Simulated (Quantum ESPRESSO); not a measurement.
# The valence band of TlClO3 as photoemission sees it, part 8 of 19

Wanted: projected DOS of TlClO3, weighted into photoemission and X-ray emission spectra, at several levels of theory.

Quantum ESPRESSO 7.5; DFT, PBEsol, plane waves, ultrasoft GBRV pseudopotentials, scalar-relativistic (the session's first sound run).

So far. Step 5 (The base run: bands): The path shows an indirect gap of 4.20 eV (valence top between Γ and T, conduction bottom at L). The least direct gap is 4.31 eV. Step 6 (With spin–orbit coupling: self-consistent run): The run ends at a pressure of -2.54 GPa, with forces up to 0.35 eV/Å.

## Step 8: Projected DOS and spectra

Level of this step: DFT, PBEsol, plane waves, norm-conserving PseudoDojo pseudopotentials, with spin-orbit coupling (Quantum ESPRESSO).

projwfc.x splits the states by atom and shell, which the spectra need, since each shell has its own cross section.

The input, projwfc.in:

```
&projwfc
  prefix = 'pes'
  outdir = './tmp'
  filpdos = 'pes'
  ngauss = 0
  degauss = 0.00588
  DeltaE = 0.05
  Emin = -23.25
  Emax = 16.75
/
```

On the command line:

```bash
$ OMP_NUM_THREADS=1 mpirun -n 4 projwfc.x -nk 4 -in projwfc.in > projwfc.out
```

The log of the run:

```text
[banner, memory and clock lines left out]
Program PROJWFC v.7.5 starts

          URL

     ./tmp/pes.save/

     IMPORTANT: XC functional enforced from input :
     Exchange-correlation= PBESOL
                           (   1   4  10   8   0   0   0)
     Any further DFT definition will be discarded
     Please, verify this is what you really want

     G-vector sticks info

     Gaussian broadening (read from input): ngauss,degauss=   0    0.005880

     Calling projwave ....

  Problem Sizes
  natomwfc =           50
  nbnd     =           66
  nkstot   =           65
  npwx     =         8285
  nkb      =          140

     Atomic states used for projection
     (read from pseudopotential files):

     state #   1: atom   1 (Tl ), wfc  1 (l=2 j=2.5 m_j=-2.5)
     state #   2: atom   1 (Tl ), wfc  1 (l=2 j=2.5 m_j=-1.5)
     state #   3: atom   1 (Tl ), wfc  1 (l=2 j=2.5 m_j=-0.5)
     state #   4: atom   1 (Tl ), wfc  1 (l=2 j=2.5 m_j= 0.5)
     state #   5: atom   1 (Tl ), wfc  1 (l=2 j=2.5 m_j= 1.5)
     state #   6: atom   1 (Tl ), wfc  1 (l=2 j=2.5 m_j= 2.5)
     state #   7: atom   1 (Tl ), wfc  2 (l=2 j=1.5 m_j=-1.5)
     state #   8: atom   1 (Tl ), wfc  2 (l=2 j=1.5 m_j=-0.5)
     state #   9: atom   1 (Tl ), wfc  2 (l=2 j=1.5 m_j= 0.5)
     state #  10: atom   1 (Tl ), wfc  2 (l=2 j=1.5 m_j= 1.5)
     state #  11: atom   1 (Tl ), wfc  3 (l=0 j=0.5 m_j=-0.5)
     state #  12: atom   1 (Tl ), wfc  3 (l=0 j=0.5 m_j= 0.5)
     state #  13: atom   1 (Tl ), wfc  4 (l=1 j=1.5 m_j=-1.5)
     state #  14: atom   1 (Tl ), wfc  4 (l=1 j=1.5 m_j=-0.5)
     state #  15: atom   1 (Tl ), wfc  4 (l=1 j=1.5 m_j= 0.5)
     state #  16: atom   1 (Tl ), wfc  4 (l=1 j=1.5 m_j= 1.5)
     state #  17: atom   1 (Tl ), wfc  5 (l=1 j=0.5 m_j=-0.5)
     state #  18: atom   1 (Tl ), wfc  5 (l=1 j=0.5 m_j= 0.5)
     state #  19: atom   2 (Cl ), wfc  1 (l=0 j=0.5 m_j=-0.5)
     state #  20: atom   2 (Cl ), wfc  1 (l=0 j=0.5 m_j= 0.5)
     state #  21: atom   2 (Cl ), wfc  2 (l=1 j=1.5 m_j=-1.5)
     state #  22: atom   2 (Cl ), wfc  2 (l=1 j=1.5 m_j=-0.5)
     state #  23: atom   2 (Cl ), wfc  2 (l=1 j=1.5 m_j= 0.5)
     state #  24: atom   2 (Cl ), wfc  2 (l=1 j=1.5 m_j= 1.5)
     state #  25: atom   2 (Cl ), wfc  3 (l=1 j=0.5 m_j=-0.5)
     state #  26: atom   2 (Cl ), wfc  3 (l=1 j=0.5 m_j= 0.5)
     state #  27: atom   3 (O  ), wfc  1 (l=0 j=0.5 m_j=-0.5)
     state #  28: atom   3 (O  ), wfc  1 (l=0 j=0.5 m_j= 0.5)
     state #  29: atom   3 (O  ), wfc  2 (l=1 j=1.5 m_j=-1.5)
     state #  30: atom   3 (O  ), wfc  2 (l=1 j=1.5 m_j=-0.5)
     state #  31: atom   3 (O  ), wfc  2 (l=1 j=1.5 m_j= 0.5)
     state #  32: atom   3 (O  ), wfc  2 (l=1 j=1.5 m_j= 1.5)
     state #  33: atom   3 (O  ), wfc  3 (l=1 j=0.5 m_j=-0.5)
     state #  34: atom   3 (O  ), wfc  3 (l=1 j=0.5 m_j= 0.5)
     state #  35: atom   4 (O  ), wfc  1 (l=0 j=0.5 m_j=-0.5)
     state #  36: atom   4 (O  ), wfc  1 (l=0 j=0.5 m_j= 0.5)
     state #  37: atom   4 (O  ), wfc  2 (l=1 j=1.5 m_j=-1.5)
     state #  38: atom   4 (O  ), wfc  2 (l=1 j=1.5 m_j=-0.5)
     state #  39: atom   4 (O  ), wfc  2 (l=1 j=1.5 m_j= 0.5)
     state #  40: atom   4 (O  ), wfc  2 (l=1 j=1.5 m_j= 1.5)
     state #  41: atom   4 (O  ), wfc  3 (l=1 j=0.5 m_j=-0.5)
     state #  42: atom   4 (O  ), wfc  3 (l=1 j=0.5 m_j= 0.5)
     state #  43: atom   5 (O  ), wfc  1 (l=0 j=0.5 m_j=-0.5)
     state #  44: atom   5 (O  ), wfc  1 (l=0 j=0.5 m_j= 0.5)
     state #  45: atom   5 (O  ), wfc  2 (l=1 j=1.5 m_j=-1.5)
     state #  46: atom   5 (O  ), wfc  2 (l=1 j=1.5 m_j=-0.5)
     state #  47: atom   5 (O  ), wfc  2 (l=1 j=1.5 m_j= 0.5)
     state #  48: atom   5 (O  ), wfc  2 (l=1 j=1.5 m_j= 1.5)
     state #  49: atom   5 (O  ), wfc  3 (l=1 j=0.5 m_j=-0.5)
     state #  50: atom   5 (O  ), wfc  3 (l=1 j=0.5 m_j= 0.5)

 k =   0.0000000000  0.0000000000  0.0000000000
==== e(   1) =   -20.89585 eV ====
     psi = 0.227*[#  19]+0.227*[#  20]+0.062*[#  27]+0.062*[#  28]+0.062*[#  35]
          +0.062*[#  36]+0.062*[#  43]+0.062*[#  44]+0.010*[#  29]+0.010*[#  32]
          +0.010*[#  37]+0.010*[#  40]+0.010*[#  45]+0.010*[#  48]+0.009*[#  22]
          +0.009*[#  23]+0.007*[#  33]+0.007*[#  34]+0.007*[#  41]+0.007*[#  42]
          +0.007*[#  49]+0.007*[#  50]+0.005*[#  30]+0.005*[#  31]+0.005*[#  38]
          +0.005*[#  39]+0.005*[#  46]+0.005*[#  47]+0.004*[#  25]+0.004*[#  26]
          +0.003*[#  11]+0.003*[#  12]
    |psi|^2 = 0.993
==== e(   2) =   -20.89585 eV ====
     psi = 0.227*[#  19]+0.227*[#  20]+0.062*[#  27]+0.062*[#  28]+0.062*[#  35]
          +0.062*[#  36]+0.062*[#  43]+0.062*[#  44]+0.010*[#  29]+0.010*[#  32]
          +0.010*[#  37]+0.010*[#  40]+0.010*[#  45]+0.010*[#  48]+0.009*[#  22]
          +0.009*[#  23]+0.007*[#  33]+0.007*[#  34]+0.007*[#  41]+0.007*[#  42]
          +0.007*[#  49]+0.007*[#  50]+0.005*[#  30]+0.005*[#  31]+0.005*[#  38]
          +0.005*[#  39]+0.005*[#  46]+0.005*[#  47]+0.004*[#  25]+0.004*[#  26]
          +0.003*[#  11]+0.003*[#  12]
    |psi|^2 = 0.993
==== e(   3) =   -15.74473 eV ====
     psi = 0.117*[#  27]+0.117*[#  28]+0.117*[#  35]+0.117*[#  36]+0.117*[#  43]
          +0.117*[#  44]+0.079*[#  25]+0.079*[#  26]+0.039*[#  22]+0.039*[#  23]
          +0.005*[#  29]+0.005*[#  32]+0.005*[#  37]+0.005*[#  40]+0.005*[#  45]
          +0.005*[#  48]+0.002*[#  33]+0.002*[#  34]+0.002*[#  41]+0.002*[#  42]
          +0.002*[#  49]+0.002*[#  50]+0.002*[#  30]+0.002*[#  31]+0.002*[#  38]
          +0.002*[#  39]+0.002*[#  46]+0.002*[#  47]
    |psi|^2 = 0.987
==== e(   4) =   -15.74473 eV ====
     psi = 0.117*[#  27]+0.117*[#  28]+0.117*[#  35]+0.117*[#  36]+0.117*[#  43]
          +0.117*[#  44]+0.079*[#  25]+0.079*[#  26]+0.039*[#  22]+0.039*[#  23]
          +0.005*[#  29]+0.005*[#  32]+0.005*[#  37]+0.005*[#  40]+0.005*[#  45]
[...]
+0.002*[#  39]+0.002*[#  46]+0.002*[#  47]
    |psi|^2 = 0.987
==== e(   5) =   -15.72806 eV ====
     psi = 0.117*[#  21]+0.117*[#  24]+0.117*[#  27]+0.117*[#  28]+0.117*[#  35]
[...]
+0.002*[#  48]
    |psi|^2 = 0.987
==== e(   6) =   -15.72806 eV ====
     psi = 0.117*[#  21]+0.117*[#  24]+0.117*[#  27]+0.117*[#  28]+0.117*[#  35]
[...]
+0.002*[#  48]
    |psi|^2 = 0.987
==== e(   7) =    -7.54289 eV ====
     psi = 0.123*[#  19]+0.123*[#  20]+0.082*[#  27]+0.082*[#  28]+0.082*[#  35]
[...]
+0.008*[#  46]+0.008*[#  47]
    |psi|^2 = 0.996
==== e(   8) =    -7.54289 eV ====
     psi = 0.123*[#  19]+0.123*[#  20]+0.082*[#  27]+0.082*[#  28]+0.082*[#  35]
[...]
+0.008*[#  46]+0.008*[#  47]
    |psi|^2 = 0.996
==== e(   9) =    -7.14192 eV ====
[...]
+0.028*[#  39]+0.028*[#  46]+0.028*[#  47]
[...]
+0.001*[#  35]+0.001*[#  36]+0.001*[#  43]+0.001*[#  44]
[...]
+0.001*[#  35]+0.001*[#  36]+0.001*[#  43]+0.001*[#  44]
[...]
+0.001*[#  38]+0.001*[#  39]+0.001*[#  46]+0.001*[#  47]
[...]
+0.001*[#  38]+0.001*[#  39]+0.001*[#  46]+0.001*[#  47]
[...]
+0.003*[#  40]+0.003*[#  45]+0.003*[#  48]
[...]
+0.003*[#  40]+0.003*[#  45]+0.003*[#  48]
[...]
+0.002*[#  41]+0.002*[#  42]+0.002*[#  49]+0.002*[#  50]
[...]
+0.002*[#  41]+0.002*[#  42]+0.002*[#  49]+0.002*[#  50]
[...]
+0.004*[#  44]+0.004*[#  45]+0.004*[#  48]
[...]
+0.004*[#  44]+0.004*[#  45]+0.004*[#  48]
[...]
+0.002*[#  12]
[...]
+0.002*[#  12]
[...]
+0.002*[#  46]+0.002*[#  47]+0.002*[#  17]+0.002*[#  18]
[...]
+0.002*[#  46]+0.002*[#  47]+0.002*[#  17]+0.002*[#  18]
[...]
+0.001*[#  40]+0.001*[#  45]+0.001*[#  48]
[...]
+0.001*[#  40]+0.001*[#  45]+0.001*[#  48]
[...]
+0.001*[#  49]+0.001*[#  50]
[...]
+0.001*[#  49]+0.001*[#  50]
[...]
+0.005*[#  15]+0.003*[#  25]+0.003*[#  26]
[...]
+0.005*[#  15]+0.003*[#  25]+0.003*[#  26]
[...]
+0.001*[#  41]+0.001*[#  42]+0.001*[#  49]+0.001*[#  50]
[...]
+0.001*[#  41]+0.001*[#  42]+0.001*[#  49]+0.001*[#  50]
[...]
k =   0.0000000000 -0.1079616482  0.0655373878
[...]
+0.001*[#  15]+0.001*[#  17]+0.001*[#  18]
[...]
+0.002*[#  15]
[...]
+0.002*[#  14]+0.002*[#  15]+0.002*[#  16]
[...]
+0.001*[#  18]
[...]
psi = 0.489*[#   8]+0.489*[#   9]+0.007*[#   7]+0.007*[#  10]
[...]
psi = 0.491*[#   8]+0.491*[#   9]+0.007*[#   7]+0.007*[#  10]
[...]
psi = 0.490*[#   7]+0.490*[#  10]+0.007*[#   8]+0.007*[#   9]
[...]
psi = 0.491*[#   7]+0.491*[#  10]+0.006*[#   8]+0.006*[#   9]
[...]
+0.007*[#   5]
[...]
+0.003*[#   6]
[...]
+0.002*[#   6]
[...]
+0.001*[#  20]
[...]
+0.001*[#  19]+0.001*[#  20]
[...]
+0.001*[#  14]+0.001*[#  15]
[...]
+0.002*[#  12]
[...]
+0.002*[#  20]
[...]
k =   0.0000000000 -0.2159232963  0.1310747757
[...]
psi = 0.463*[#   8]+0.463*[#   9]+0.032*[#   7]+0.032*[#  10]
[...]
psi = 0.459*[#   8]+0.459*[#   9]+0.038*[#   7]+0.038*[#  10]
[...]
psi = 0.457*[#   7]+0.457*[#  10]+0.038*[#   8]+0.038*[#   9]
[...]
psi = 0.464*[#   7]+0.464*[#  10]+0.031*[#   8]+0.031*[#   9]
[...]
+0.002*[#  21]+0.002*[#  24]+0.001*[#  19]+0.001*[#  20]
[...]
+0.007*[#  17]+0.007*[#  18]+0.003*[#  14]+0.003*[#  15]
[...]
+0.007*[#  13]+0.007*[#  16]+0.003*[#  14]+0.003*[#  15]
[...]
k =   0.0000000000 -0.3238849445  0.1966121635
[...]
+0.001*[#  11]+0.001*[#  12]+0.001*[#  14]+0.001*[#  15]
[...]
+0.002*[#  14]+0.002*[#  15]+0.001*[#  11]+0.001*[#  12]
[...]
psi = 0.433*[#   8]+0.433*[#   9]+0.063*[#   7]+0.063*[#  10]
[...]
psi = 0.427*[#   8]+0.427*[#   9]+0.070*[#   7]+0.070*[#  10]
[...]
psi = 0.424*[#   7]+0.424*[#  10
[... cut ...]
*[#  42]+0.005*[#  49]+0.005*[#  50]
[...]
+0.004*[#  39]+0.004*[#  46]+0.004*[#  47]
[...]
+0.002*[#  36]+0.002*[#  43]+0.002*[#  44]
[...]
+0.001*[#  22]+0.001*[#  23]
[...]
+0.001*[#  21]+0.001*[#  24]
[...]
+0.001*[#  41]+0.001*[#  42]+0.001*[#  49]+0.001*[#  50]
[...]
+0.002*[#  16]+0.001*[#  19]+0.001*[#  20]
[...]
+0.001*[#  39]+0.001*[#  46]+0.001*[#  47]
[...]
+0.001*[#  39]+0.001*[#  46]+0.001*[#  47]
[...]
+0.002*[#  48]
[...]
+0.001*[#  50]
[...]
psi = 0.001*[#  22]+0.001*[#  23]
[...]
k =   0.6544827097  0.3778657686 -0.3276869392
[...]
+0.002*[#  14]+0.002*[#  15]+0.001*[#  17]+0.001*[#  18]
[...]
+0.003*[#  14]+0.003*[#  15]
[...]
+0.001*[#  13]+0.001*[#  16]
[...]
+0.001*[#  13]+0.001*[#  16]
[...]
+0.002*[#   4]
[...]
+0.002*[#  18]+0.002*[#  14]+0.002*[#  15]
[...]
+0.001*[#  43]+0.001*[#  44]
[...]
psi = 0.436*[#   7]+0.436*[#  10]+0.062*[#   8]+0.062*[#   9]
[...]
+0.001*[#  20]
[...]
+0.003*[#  43]+0.003*[#  44]+0.002*[#  22]+0.002*[#  23]
[...]
+0.001*[#  49]+0.001*[#  50]
[...]
+0.108*[#   5]
[...]
psi = 0.437*[#   2]+0.437*[#   5]+0.058*[#   1]+0.058*[#   6]+0.001*[#   3]
          +0.001*[#   4]
    |psi|^2 = 1.000
==== e(  16) =    -4.91631 eV ====
     psi = 0.363*[#   2]+0.363*[#   5]+0.111*[#   1]+0.111*[#   6]+0.019*[#   3]
          +0.019*[#   4]+0.001*[#  25]+0.001*[#  26]
    |psi|^2 = 1.000
==== e(  17) =    -4.89864 eV ====
     psi = 0.288*[#   3]+0.288*[#   4]+0.186*[#   1]+0.186*[#   6]+0.023*[#   2]
          +0.023*[#   5]
    |psi|^2 = 1.000
==== e(  18) =    -4.89432 eV ====
     psi = 0.278*[#   1]+0.278*[#   6]+0.182*[#   3]+0.182*[#   4]+0.037*[#   2]
          +0.037*[#   5]
    |psi|^2 = 1.000
==== e(  19) =    -3.57054 eV ====
     psi = 0.117*[#  22]+0.117*[#  23]+0.092*[#  25]+0.092*[#  26]+0.030*[#  30]
[...]
|psi|^2 = 0.982
==== e(  20) =    -3.56372 eV ====
     psi = 0.145*[#  22]+0.145*[#  23]+0.068*[#  25]+0.068*[#  26]+0.025*[#  33]
[...]
+0.001*[#  21]+0.001*[#  24]
    |psi|^2 = 0.982
==== e(  21) =    -3.25141 eV ====
     psi = 0.059*[#  25]+0.059*[#  26]+0.052*[#  29]+0.052*[#  32]+0.052*[#  37]
[...]
+0.005*[#  14]+0.005*[#  15]+0.002*[#   1]+0.002*[#   6]+0.002*[#  13]
          +0.002*[#  16]+0.002*[#  11]+0.002*[#  12]+0.001*[#  17]+0.001*[#  18]

    |psi|^2 = 0.984
==== e(  22) =    -3.24347 eV ====
     psi = 0.052*[#  29]+0.052*[#  32]+0.052*[#  37]+0.052*[#  40]+0.052*[#  45]
          +0.052*[#  48]+0.051*[#  22]+0.051*[#  23]+0.036*[#  27]+0.036*[#  28]
          +0.036*[#  35]+0.036*[#  36]+0.036*[#  43]+0.036*[#  44]+0.030*[#  25]
          +0.030*[#  26]+0.026*[#  21]+0.026*[#  24]+0.024*[#  33]+0.024*[#  34]
          +0.024*[#  41]+0.024*[#  42]+0.024*[#  49]+0.024*[#  50]+0.011*[#  30]
          +0.011*[#  31]+0.011*[#  38]+0.011*[#  39]+0.011*[#  46]+0.011*[#  47]
          +0.006*[#  17]+0.006*[#  18]+0.003*[#  11]+0.003*[#  12]+0.002*[#  13]
          +0.002*[#  16]+0.002*[#   1]+0.002*[#   6]
    |psi|^2 = 0.984
==== e(  23) =    -3.19112 eV ====
     psi = 0.072*[#  21]+0.072*[#  24]+0.040
```

Wall time 3.7 s (4 MPI ranks of Arm Neoverse V2, shared host).

This step gave:

| Item | Value |
| --- | --- |
| gap from the DOS mesh | 3.889 eV |

Side by side:

```
                  quantity  this run  base run  difference
gap from the DOS mesh (eV)     3.889     4.198      -0.309
```

One result that differs is the gap from the DOS mesh, 3.89 eV against 4.20 eV.

(Continued in part 9 of 19.)

[Logs are printed without paths, hosts, clocks, repeated set-up lines and the standing remarks that a program may print on its own settings, such as how far it seeks lower states.]

[Hosts, paths, dates, database ids (printed as entryN), source tags and the programs' standing remarks are cut or masked in the printed files.]

[Maps of the electrostatic potential energy from the unnamed code leave out the sawtooth potential of an applied field or a dipole correction, so their vacuum need not be flat; work functions include it.]

[Peak lists hold at most the 14 tallest peaks of each spectrum; further lines can be left out.]
